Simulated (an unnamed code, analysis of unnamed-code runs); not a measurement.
# Charge state +1 of C_Si-V_C in SiC (F-43m)

Wanted: the geometry of C_Si-V_C at charge +1 in SiC (F-43m), and the states that it brings. We take a cell of 64 host atoms with 1 site emptied and 1 C put on a site of the host.

Method: plane-wave PAW DFT, HSE06; relaxation and single points of a defect supercell at fixed charge in a uniform background, in the unnamed code.

In doubt: a hybrid run on one k-point, which bears on gaps, levels and energies.

## Step 1: Starting point

The cell holds 63 atoms: 31 Si and 32 C. Cell: a = 8.658 Å, b = 8.658 Å, c = 8.658 Å, α = 90.0°, β = 90.0°, γ = 90.0°. It derives from SiC (space group F-43m). Nearest the centre at fractional (0.438, 0.438, 0.438): C56 at 0.94 Å, C45 at 2.36 Å, C30 at 2.36 Å, C52 at 2.36 Å, Si33 at 2.36 Å, Si11 at 2.36 Å, Si18 at 2.36 Å, C14 at 3.20 Å. The cell carries charge +1.

Known beforehand: the electronic dielectric constant, 7.01, and the static one, 10.34, computed on the host (DFPT, PBEsol, on the LDA cell), and a cell off the functional's own equilibrium shifts the ionic part.

The cell's shortest repeat is 8.7 Å.

The total moment is held at 1 μB.

## Step 2: Relaxation, HSE06

Random displacements of about 0.05 Å break the site symmetry at the start, so that the relaxation can reach a distorted minimum if there is one. Forces are taken at the zone centre alone. The cell holds 1 electron fewer than the neutral one, with a uniform background that keeps it neutral on the whole. The electron count is odd, so at least one spin is unpaired; this run locks the moment at 1 μB.

qp1_M1.relax_smeared/input.yaml

```yaml
crystal:
  lattice:
    - [8.65794547, 0.0, 0.0]
    - [0.0, 0.0, -8.65794547]
    - [0.0, 8.65794547, 0.0]
  atoms:
    - { symbol: Si, position: [0.0, 0.0, 0.0] }
    - { symbol: Si, position: [0.0, 0.25, 0.25] }
    - { symbol: Si, position: [0.25, 0.0, 0.25] }
    - { symbol: Si, position: [0.25, 0.25, 0.0] }
    - { symbol: C, position: [0.125, 0.125, 0.375] }
    - { symbol: C, position: [0.125, 0.375, 0.125] }
    - { symbol: C, position: [0.375, 0.125, 0.125] }
    - { symbol: Si, position: [0.0, 0.0, 0.5] }
    - { symbol: Si, position: [0.0, 0.25, 0.75] }
    - { symbol: Si, position: [0.25, 0.0, 0.75] }
    - { symbol: Si, position: [0.25, 0.25, 0.5] }
    - { symbol: C, position: [0.125, 0.125, 0.875] }
    - { symbol: C, position: [0.125, 0.375, 0.625] }
    - { symbol: C, position: [0.375, 0.125, 0.625] }
    - { symbol: C, position: [0.375, 0.375, 0.875] }
    - { symbol: Si, position: [0.0, 0.5, 0.0] }
    - { symbol: Si, position: [0.0, 0.75, 0.25] }
    - { symbol: Si, position: [0.25, 0.5, 0.25] }
    - { symbol: Si, position: [0.25, 0.75, 0.0] }
    - { symbol: C, position: [0.125, 0.625, 0.375] }
    - { symbol: C, position: [0.125, 0.875, 0.125] }
    - { symbol: C, position: [0.375, 0.625, 0.125] }
    - { symbol: C, position: [0.375, 0.875, 0.375] }
    - { symbol: Si, position: [0.0, 0.5, 0.5] }
    - { symbol: Si, position: [0.0, 0.75, 0.75] }
    - { symbol: Si, position: [0.25, 0.5, 0.75] }
    - { symbol: Si, position: [0.25, 0.75, 0.5] }
    - { symbol: C, position: [0.125, 0.625, 0.875] }
    - { symbol: C, position: [0.125, 0.875, 0.625] }
    - { symbol: C, position: [0.375, 0.625, 0.625] }
    - { symbol: C, position: [0.375, 0.875, 0.875] }
    - { symbol: Si, position: [0.5, 0.0, 0.0] }
    - { symbol: Si, position: [0.5, 0.25, 0.25] }
    - { symbol: Si, position: [0.75, 0.0, 0.25] }
    - { symbol: Si, position: [0.75, 0.25, 0.0] }
    - { symbol: C, position: [0.625, 0.125, 0.375] }
    - { symbol: C, position: [0.625, 0.375, 0.125] }
    - { symbol: C, position: [0.875, 0.125, 0.125] }
    - { symbol: C, position: [0.875, 0.375, 0.375] }
    - { symbol: Si, position: [0.5, 0.0, 0.5] }
    - { symbol: Si, position: [0.5, 0.25, 0.75] }
    - { symbol: Si, position: [0.75, 0.0, 0.75] }
    - { symbol: Si, position: [0.75, 0.25, 0.5] }
    - { symbol: C, position: [0.625, 0.125, 0.875] }
    - { symbol: C, position: [0.625, 0.375, 0.625] }
    - { symbol: C, position: [0.875, 0.125, 0.625] }
    - { symbol: C, position: [0.875, 0.375, 0.875] }
    - { symbol: Si, position: [0.5, 0.5, 0.0] }
    - { symbol: Si, position: [0.5, 0.75, 0.25] }
    - { symbol: Si, position: [0.75, 0.5, 0.25] }
    - { symbol: Si, position: [0.75, 0.75, 0.0] }
    - { symbol: C, position: [0.625, 0.625, 0.375] }
    - { symbol: C, position: [0.625, 0.875, 0.125] }
    - { symbol: C, position: [0.875, 0.625, 0.125] }
    - { symbol: C, position: [0.875, 0.875, 0.375] }
    - { symbol: C, position: [0.5, 0.5, 0.5] }
    - { symbol: Si, position: [0.5, 0.75, 0.75] }
    - { symbol: Si, position: [0.75, 0.5, 0.75] }
    - { symbol: Si, position: [0.75, 0.75, 0.5] }
    - { symbol: C, position: [0.625, 0.625, 0.875] }
    - { symbol: C, position: [0.625, 0.875, 0.625] }
    - { symbol: C, position: [0.875, 0.625, 0.625] }
    - { symbol: C, position: [0.875, 0.875, 0.875] }
  host:
    repeats: [2, 2, 2]
    atoms:
      - { symbol: Si, position: [0.0, 0.0, 0.0] }
      - { symbol: Si, position: [0.0, 0.5, 0.5] }
      # ... 6 more atoms of the perfect host
total_charge: 1
basis:
  ecutwfc: 420
  xc_grid: 2
hamiltonian:
  xc: hse06
kpoints:
  mp_grid: { grid: [1, 1, 1] }
magnetization:
  spin_polarized: true
  initial_magnetization: 1
  spin_locking: { lock_magnetization: hard }
scf:
  occupations: { method: fermi_dirac, width: 0.01 }
  max_iter: 60
output:
  forces: true
  charged_corrections:
    epsilon: 7.01
    static_epsilon: 10.34
    defect_position: [0.4375, 0.4375, 0.4375]
relax:
  f_tol: 0.01
  max_steps: 80
  random_displacement: { amplitude: 0.05, seed: 5948 }
checkpoint:
  write: "../qp1_M1.relax_smeared.run"
  compress: false
  write_wavefunctions: true
  write_every: 100000
```

The run is started by

```sh
> dft run input.yaml --threads 4 --pin off --max-ram 11304MiB --backend cpu --events-out ev --progress --plain --runs-dir out
```

Numbers of over 12 decimals in the logs are rounded to 6 here.

The program printed:

```text
[... repeated set-up lines and file paths are left out, and long positions are rounded to six places ...]
exact exchange: scf.exx.singularity resolves to wigner_seitz, which cuts the screened interaction at the faces of the exchange supercell's Wigner-Seitz cell, so that each pair interacts once, at the shortest of its separations (the periodic images that this [...]
Engine: dft, aarch64-unknown-linux-gnu
Pseudopotentials: kind: paw
Pseudopotential: Si, paw, valence charge 4, recommended cutoff 420 eV (normal), Si.paw
Pseudopotential: C, paw, valence charge 4, recommended cutoff 420 eV (normal), C.paw
Functional definition: HSE06
  parameter a = 0.25
  parameter omega = 0.11/bohr
  exchange = pbe_x - a*pbe_x_sr(omega) + a*exact_x_sr(omega)
  correlation = pbe_c
Crystal: 63 atoms, lattice volume = 649.000 Å³
Basis set: ecut = 420 eV, 12797 PW (Γ), exchange–correlation on 120×120×120 points (8 copies of the dense FFT grid, shifted against one another)
Bands: 189, of which v1, the nominal top of the filled ones, is band 126 counted from 1 (125 counted from 0)
Symmetry: 1 space group operations
k-points: 1
Non-local potential: Si, projectors of the file, l = 0: 2, l = 1: 2, l = 2: 2
Non-local potential: C, projectors of the file, l = 0: 2, l = 1: 2, l = 2: 1
PAW form: soft (Blöchl's): semilocal exchange-correlation on the pseudo side does not see the compensation charge
PAW frozen core: Si, regenerated for the run's functional, and the local potential with it (the file was generated under x = pbe(κ = 0.804, μ = 0.219515), c = pbe(β = 0.066725))
PAW frozen core: C, regenerated for the run's functional, and the local potential with it (the file was generated under x = pbe(κ = 0.804, μ = 0.219515), c = pbe(β = 0.066725))
PAW one-centre angular grid: Si, 110 points (default); XC on 64 Gauss nodes
PAW one-centre angular grid: C, 110 points (default); XC on 64 Gauss nodes
Initial density: superposition of atomic densities (chi_scale 0.1, normalization cell)
Starting moments: Σ|m| = 1 μB on 63 of 63 sites
Initial wavefunctions: pseudopotential atomic-orbital guess
Functional: x = pbe(κ = 0.804, μ = 0.219515), c = pbe(β = 0.066725), warm-up for x = pbe(κ = 0.804, μ = 0.219515) + 0.25 (exact − pbe) at short range (hse, ω = 0.207870 Å⁻¹), c = pbe(β = 0.066725); [...]
iter 1 solved again at ethr=8.21e-2 eV; its pass at ethr=1.00e-1 eV (dr2=2.06e2 eV) is discarded
SCF iter   1: F=—  HF=-27811.225376 eV  |F-HF|=—  |Δ(HF+E_count)|=         —  Δρ=7.95e-2 (↑7.88e-2 ↓7.95e-2)  dr2=2.06e2  dr2_m=1.07e-1  M=1.000 μB ∫|m|=1.006 μB  β_m=0.30  ethr=8.21e-2  ⟨swp⟩=2.0  Hψ=2174  notcnv=0
preconditioner: auto → none  [insulator: Δε(μ)=0.413 eV  Ē_g=12.864 eV  σ=0.010 eV  W_gap=1.00  n_scr=146 (ndim 8)  ℏωp=23.1 eV  f_vac=0.000  D(μ)=0.00/eV (n_scr^D=0)]
SCF iter   2: F=—  HF=-27754.909389 eV  |F-HF|=—  |Δ(HF+E_count)|=    5.63e1  Δρ=3.10e-2 (↑3.10e-2 ↓2.96e-2)  dr2=2.78e1  dr2_m=4.93e-2  M=1.000 μB ∫|m|=1.018 μB  β_m=0.35  ethr=8.20e-2  ⟨swp⟩=4.0  Hψ=817  notcnv=0
SCF iter   3: F=—  HF=-27752.835820 eV  |F-HF|=—  |Δ(HF+E_count)|=    2.07e0  Δρ=2.04e-2 (↑2.04e-2 ↓1.83e-2)  dr2=2.28e1  dr2_m=3.54e-2  M=1.000 μB ∫|m|=1.022 μB  β_m=0.29  ethr=1.11e-2  ⟨swp⟩=7.0  Hψ=1151  notcnv=0
SCF iter   4: F=—  HF=-27750.074350 eV  |F-HF|=—  |Δ(HF+E_count)|=    2.76e0  Δρ=1.31e-2 (↑1.31e-2 ↓1.17e-2)  dr2=3.01e0  dr2_m=4.03e-2  M=1.000 μB ∫|m|=1.047 μB  β_m=0.38  ethr=9.07e-3  ⟨swp⟩=5.0  Hψ=947  notcnv=0
SCF iter   5: F=—  HF=-27750.022683 eV  |F-HF|=—  |Δ(HF+E_count)|=   5.17e-2  Δρ=6.04e-3 (↑5.25e-3 ↓6.04e-3)  dr2=1.37e0  dr2_m=3.21e-2  M=1.000 μB ∫|m|=1.084 μB  β_m=0.34  ethr=1.20e-3  ⟨swp⟩=8.0  Hψ=1072  notcnv=0
iter 6 solved again at ethr=4.49e-5 eV; its pass at ethr=5.46e-4 eV (dr2=1.13e-1 eV) is discarded
SCF iter   6: F=—  HF=-27749.870772 eV  |F-HF|=—  |Δ(HF+E_count)|=   1.52e-1  Δρ=2.50e-3 (↑1.42e-3 ↓2.50e-3)  dr2=1.14e-1  dr2_m=1.36e-2  M=1.000 μB ∫|m|=1.105 μB  β_m=0.35  ethr=4.49e-5  ⟨swp⟩=4.0  Hψ=1829  notcnv=0
SCF iter   7: F=—  HF=-27749.862001 eV  |F-HF|=—  |Δ(HF+E_count)|=   8.77e-3  Δρ=1.51e-3 (↑8.92e-4 ↓1.51e-3)  dr2=1.20e-2  dr2_m=6.97e-3  M=1.000 μB ∫|m|=1.114 μB  β_m=0.44  ethr=4.49e-5  ⟨swp⟩=8.0  Hψ=996  notcnv=0
SCF iter   8: F=—  HF=-27749.868250 eV  |F-HF|=—  |Δ(HF+E_count)|=   6.25e-3  Δρ=7.75e-4 (↑7.75e-4 ↓6.63e-4)  dr2=4.58e-3  dr2_m=2.54e-3  M=1.000 μB ∫|m|=1.123 μB  β_m=0.44  ethr=4.77e-6  ⟨swp⟩=7.5  Hψ=1092  notcnv=0  defer=2
SCF iter   9: F=—  HF=-27749.870930 eV  |F-HF|=—  |Δ(HF+E_count)|=   2.68e-3  Δρ=4.06e-4 (↑4.06e-4 ↓3.12e-4)  dr2=2.18e-3  dr2_m=6.55e-4  M=1.000 μB ∫|m|=1.130 μB  β_m=0.41  ethr=1.82e-6  ⟨swp⟩=7.0  Hψ=1068  notcnv=0
SCF iter  10: F=—  HF=-27749.871346 eV  |F-HF|=—  |Δ(HF+E_count)|=   4.17e-4  Δρ=2.35e-4 (↑2.35e-4 ↓1.71e-4)  dr2=4.16e-4  dr2_m=2.10e-4  M=1.000 μB ∫|m|=1.133 μB  β_m=0.45  ethr=8.70e-7  ⟨swp⟩=6.0  Hψ=854  notcnv=0
SCF iter  11: F=—  HF=-27749.871398 eV  |F-HF|=—  |Δ(HF+E_count)|=   5.18e-5  Δρ=1.24e-4 (↑1.24e-4 ↓8.44e-5)  dr2=8.80e-5  dr2_m=4.95e-5  M=1.000 μB ∫|m|=1.135 μB  β_m=0.52  ethr=1.66e-7  ⟨swp⟩=3.5  Hψ=781  notcnv=0
SCF iter  12: F=—  HF=-27749.871466 eV  |F-HF|=—  |Δ(HF+E_count)|=   6.75e-5  Δρ=4.37e-5 (↑4.26e-5 ↓4.37e-5)  dr2=6.51e-5  dr2_m=6.97e-6  M=1.000 μB ∫|m|=1.136 μB  β_m=0.45  ethr=3.51e-8  ⟨swp⟩=4.0  Hψ=786  notcnv=0
SCF iter  13: F=—  HF=-27749.871460 eV  |F-HF|=—  |Δ(HF+E_count)|=   5.65e-6  Δρ=2.69e-5 (↑2.69e-5 ↓2.39e-5)  dr2=7.77e-6  dr2_m=2.53e-6  M=1.000 μB ∫|m|=1.136 μB  β_m=0.45  ethr=2.59e-8  ⟨swp⟩=3.0  Hψ=719  notcnv=0
SCF iter  14: F=—  HF=-27749.871463 eV  |F-HF|=—  |Δ(HF+E_count)|=   3.07e-6  Δρ=1.51e-5 (↑1.35e-5 ↓1.51e-5)  dr2=1.61e-6  dr2_m=1.02e-6  M=1.000 μB ∫|m|=1.136 μB  β_m=0.49  ethr=3.10e-9  ⟨swp⟩=3.0  Hψ=735  notcnv=0
SCF iter  15: F=—  HF=-27749.871464 eV  |F-HF|=—  |Δ(HF+E_count)|=   1.29e-6  Δρ=9.39e-6 (↑8.36e-6 ↓9.39e-6)  dr2=1.27e-6  dr2_m=4.04e-7  M=1.000 μB ∫|m|=1.136 μB  β_m=0.47  ethr=6.41e-10  ⟨swp⟩=3.5  Hψ=766  notcnv=0
SCF iter  16: F=—  HF=-27749.871465 eV  |F-HF|=—  |Δ(HF+E_count)|=   3.55e-7  Δρ=6.77e-6 (↑6.77e-6 ↓3.75e-6)  dr2=4.54e-7  dr2_m=1.35e-7  M=1.000 μB ∫|m|=1.136 μB  β_m=0.43  ethr=5.07e-10  ⟨swp⟩=3.0  Hψ=714  notcnv=0
SCF iter  17: F=-27749.871465 eV  HF=-27749.871465 eV  |F-HF|=2.09e-8  |Δ(HF+E_count)|=   7.70e-8  Δρ=3.51e-6 (↑2.43e-6 ↓3.51e-6)  dr2=8.93e-8  dr2_m=3.95e-8  M=1.000 μB ∫|m|=1.136 μB  ethr=1.81e-10  ⟨swp⟩=3.5  Hψ=681  notcnv=0
SCF 1 converged in 17 iterations: F = -27749.871465 eV  dr2 = 8.93e-8
  greatest PAW one-centre occupation: 0.694 electrons in one spin orbital (limit 2), on the C atom at site 55 (counted from 0), in its partial waves of l = 0
[...]
SCF iter   6: F=—  HF=-27774.172368 eV  |F-HF|=—  |Δ(HF+E_count)|=   2.73e-7  Δρ=5.58e-6 (↑4.25e-6 ↓5.58e-6)  dr2=2.02e-7  dr2_m=1.15e-7  M=1.000 μB ∫|m|=1.269 μB  β_m=0.53  ethr=3.66e-10  ⟨swp⟩=4.5  Hψ=720  notcnv=0  defer=3
SCF iter   7: F=—  HF=-27774.172368 eV  |F-HF|=—  |Δ(HF+E_count)|=   1.24e-7  Δρ=3.78e-6 (↑3.78e-6 ↓2.31e-6)  dr2=1.40e-7  dr2_m=4.87e-8  M=1.000 μB ∫|m|=1.269 μB  β_m=0.50  ethr=7.80e-11  ⟨swp⟩=4.5  Hψ=767  notcnv=0  defer=2
iter 8 solved again at ethr=3.92e-12 eV; its pass at ethr=5.14e-11 eV (dr2=9.84e-9 eV) is discarded
SCF iter   8: F=-27774.172368 eV  HF=-27774.172368 eV  |F-HF|=2.02e-9  |Δ(HF+E_count)|=   2.60e-8  Δρ=1.85e-6 (↑1.85e-6 ↓1.26e-6)  dr2=1.17e-8  dr2_m=1.30e-8  M=1.000 μB ∫|m|=1.269 μB  ethr=3.92e-12  ⟨swp⟩=3.0  Hψ=1339  notcnv=0
SCF 14 converged in 8 iterations: F = -27774.172368 eV  dr2 = 1.17e-8
  Residual-converged pass: ⟨swp⟩=2.0  Hψ=404  notcnv=0  max |occ|·‖R‖ = 5.9e-6 eV (tolerance 6.7e-6 eV)  dr2=1.18e-8  dr2_m=1.31e-8  dr2_onsite=7.97e-10  max |Δocc| = 0.0e0
hybrid outer 1: dexx = +3.976e-4 eV, tail = 1.25e-7 eV
SCF iter   1: F=—  HF=-27774.172366 eV  |F-HF|=—  |Δ(HF+E_count)|=         —  Δρ=2.26e-6 (↑2.26e-6 ↓1.44e-6)  dr2=2.26e-8  dr2_m=1.75e-8  M=1.000 μB ∫|m|=1.269 μB  β_m=0.30  ethr=2.50e-10  ⟨swp⟩=11.0  Hψ=1271  notcnv=0
SCF iter   2: F=—  HF=-27774.172366 eV  |F-HF|=—  |Δ(HF+E_count)|=   3.30e-9  Δρ=1.63e-6 (↑1.63e-6 ↓1.27e-6)  dr2=3.33e-9  dr2_m=1.14e-8  M=1.000 μB ∫|m|=1.269 μB  β_m=0.44  ethr=8.79e-12  ⟨swp⟩=4.0  Hψ=684  notcnv=0  defer=4
SCF iter   3: F=—  HF=-27774.172366 eV  |F-HF|=—  |Δ(HF+E_count)|=   9.76e-9  Δρ=9.58e-7 (↑9.58e-7 ↓8.81e-7)  dr2=1.84e-9  dr2_m=4.72e-9  M=1.000 μB ∫|m|=1.269 μB  β_m=0.58  ethr=1.86e-12 (applied; sched 1.24e-12)  ⟨swp⟩=5.0  Hψ=830  notcnv=0
SCF iter   4: F=-27774.172366 eV  HF=-27774.172366 eV  |F-HF|=1.16e-10  |Δ(HF+E_count)|=   5.33e-9  Δρ=5.05e-7 (↑5.05e-7 ↓3.32e-7)  dr2=1.08e-9  dr2_m=9.58e-10  M=1.000 μB ∫|m|=1.269 μB  ethr=1.72e-12 (applied; sched 1.00e-12)  ⟨swp⟩=4.5  Hψ=799  notcnv=0
SCF 15 converged in 4 iterations: F = -27774.172366 eV  dr2 = 1.08e-9
  Residual-converged pass: ⟨swp⟩=2.0  Hψ=503  notcnv=0  max |occ|·‖R‖ = 1.2e-6 eV (tolerance 1.4e-6 eV)  dr2=1.10e-9  dr2_m=9.62e-10  dr2_onsite=6.08e-11  max |Δocc| = 0.0e0
hybrid outer 2: dexx = +9.651e-9 eV, tail = 4.20e-9 eV, Δε = 5.89e-5 eV (about 1.21e-5 eV left of the loop's levels), ΔF = 4.32e-4 eV/Å (tail 5.95e-4)
the filled states extend beyond the cell (their overlap across the Brillouin zone is 0.393, against 0 in a metal and nearly 1 for localised states). With one k-point a hybrid's gap, moments and forces can then be wrong. [...]
this state was not tested for a lower state beside it, because the functional holds exact exchange (a hybrid, or Hartree-Fock), whose exchange loop this test does not read (fock_operator); [...]
relax step   7: F+E_penalty+E_count = -27774.17236576 eV  Δ(F+E_penalty+E_count) = -1.010e-4 eV  max|allowed force component| = 7.118e-3 eV/Å  Δτ_max = 0.0034 Å  (12 SCF iters, accepted)
hybrid SCF converged: 2 outer / 12 inner (+0 warm-up), last move |dexx| = 9.65e-9 eV, tail = 4.20e-9 eV
Magnetization: 1.0000 μB (126.0000 up, 125.0000 down)
Absolute magnetization: 1.2726 μB (∫|ρ↑−ρ↓|, with the PAW one-centre terms)
Spin contamination: 0.0103 ħ² per cell (⟨S²⟩ above its minimum at these occupations)
Per-site moments (μB) at R_I (Å): [(0.00164263, 0.770794), (0.000538398, 0.768939), (0.000538915, 0.768918), [... 60 left out ...]
Free energy (F): -27774.172366 eV
Harris-Foulkes:  -27774.172366 eV  (|F-HF|=1.16e-10)
Internal energy: -27774.172366 eV  (E = F + TS)
E sigma→0 (E₀):  -27774.172366 eV
Fermi energy:    10.821070 (↑ 10.833701, ↓ 9.965661) eV
--- Per-component energies (eV) ---
  E_band       = 586.386786
  E_kinetic    = 4296.752286
  E_local      = -3501.799288  (includes V_loc(G=0)·N_el)
  E_nonlocal   = 1589.769080
  E_hartree    = 1115.613924
  E_xc         = -2687.810071
  E_vxc        = -2775.835568  (∫ρ·V_xc dr)
  E_exx        = -478.387022  (= α·E_x^exact, valence–valence)
  E_paw        = -19230.349468  (= ΣΔE_a)
  E_vpaw       = -296.954077  (= ΣTr[D̂ρ^β])
  E_aug_tail   = 0.000443  (compensation charges beyond the density's cutoff)
  E_ewald      = -8875.578660
  E_core_change = -2.383590  (= ΣΔE_core)
  E_smearing   = -0.000000  (= −TS)
  E_closure    = -0.000000  (closes the sum)
  E_deformation_potential = 18.050928  (in the stress; not in F)
  Σ components = -27774.172366   (vs F -27774.172366, Δ=-3.64e-12)
--- Forces (eV/Å), atoms counted from 1 ---
  atom   1  Si     0.00118177     0.00120014    -0.00288044
  atom   2  Si     0.00033331    -0.00085375     0.00057149
  [... 8 atoms left out ...]
  atom  11  Si    -0.00035898     0.00004751     0.00134653
  [... 6 atoms left out ...]
  atom  18  Si    -0.00153592    -0.00050599     0.00118878
  [... 11 atoms left out ...]
  atom  30  C      0.00367560    -0.00169273     0.00073857
  [... 2 atoms left out ...]
  atom  33  Si    -0.00251388     0.00060082     0.00017972
  [... 7 atoms left out ...]
  atom  41  Si    -0.00191901     0.00026793     0.00105987
  [... 1 atom left out ...]
  atom  43  Si     0.00091333    -0.00065577     0.00145156
  [... 1 atom left out ...]
  atom  45  C     -0.00140249    -0.00145477    -0.00189517
  [... 4 atoms left out ...]
  atom  50  Si     0.00071659    -0.00099940     0.00006616
  [... 1 atom left out ...]
  atom  52  C     -0.00160492     0.00311219     0.00074690
  [... 3 atoms left out ...]
  atom  56  C      0.00592116     0.00711767    -0.00571633
  [... 7 atoms left out ...]
  max |Σ_I F_I| component: 3.41e-6 eV/Å
--- Charged-cell corrections in eV (Makov–Payne, q = +1.000 e, ε = 10.340) ---
  F (periodic)     = -27774.172366  (uncorrected; the corrections below are reported, never added to it)
  E_corr1          = +0.228187  (monopole, q²α_M/2εL)
  F Makov-Payne    = -27773.944179  (F + E_corr1; no measured alignment; for a localised charge, not one spread in a band: unchecked)
  no potential alignment in this run, which stands beside a crystal: run the host's input off dft write-host-input, and read the two finished runs by dft place-levels (neither reads a slab, a wire or a sheet, whose cell leaves a vacuum)
--- Band table (eV) ---
  k-point 0 ↑: bands = ["-8.4983", "-7.5709", "-6.4609", "-6.4609", [... 163 left out ...] "16.7805", "17.0328", "17.2521", "17.2522"]
  k-point 0 ↓: bands = ["-8.3813", "-7.4311", "-6.4472", "-6.4472", [... 163 left out ...] "16.8589", "17.1055", "17.2839", "17.2840"]
  guard bands above this table: 18 of the run's 189 bands. The solve was not asked for them (output.publish_guard_bands: true or output.eigenvalues: true publishes all)
--- Relaxed structure (7 steps of the walk, 7 accepted, 0 SCFs on fresh bases) ---
  F+E_penalty+E_count = -27774.17236576 eV   max|allowed force component| = 7.118e-3 eV/Å
  atoms:
    - { symbol: Si, position: [-0.000486, -0.000403, -0.000868] }
    - { symbol: Si, position: [-0.003119, 0.248625, 0.248161] }
    [... 8 atoms left out ...]
    - { symbol: Si, position: [0.244210, 0.244313, 0.497421] }
    [... 6 atoms left out ...]
    - { symbol: Si, position: [0.244210, 0.497903, 0.243839] }
    [... 11 atoms left out ...]
    - { symbol: C, position: [0.395938, 0.614050, 0.613583] }
    [... 2 atoms left out ...]
    - { symbol: Si, position: [0.497848, 0.244274, 0.243802] }
    [... 7 atoms left out ...]
    - { symbol: Si, position: [0.498888, 0.256947, 0.744974] }
    [... 1 atom left out ...]
    - { symbol: Si, position: [0.745358, 0.256949, 0.498504] }
    [... 1 atom left out ...]
    - { symbol: C, position: [0.613965, 0.396038, 0.613582] }
    [... 4 atoms left out ...]
    - { symbol: Si, position: [0.745362, 0.498972, 0.256479] }
    [... 1 atom left out ...]
    - { symbol: C, position: [0.613966, 0.614053, 0.395559] }
    [... 3 atoms left out ...]
    - { symbol: C, position: [0.535853, 0.535946, 0.535467] }
    [... 7 atoms left out ...]
```

Elapsed: 8.2 min, on 4 threads of Arm Neoverse V1, shared host; peak memory 1.6 GiB; 32 min of CPU time.

[end of part 1 of 2]

[Logs are printed without paths, hosts, clocks, repeated set-up lines and the standing remarks that a program may print on its own settings, such as how far it seeks lower states.]

[Hosts, paths, dates, database ids (printed as entryN), source tags and the programs' standing remarks are cut or masked in the printed files.]

[A defect's name tells the site on which it was built; relaxed atoms can leave that site.]

[For some hosts the program warned that the k-mesh of the response run may be too coarse for force constants and the static dielectric constant; such warnings are not shown here.]
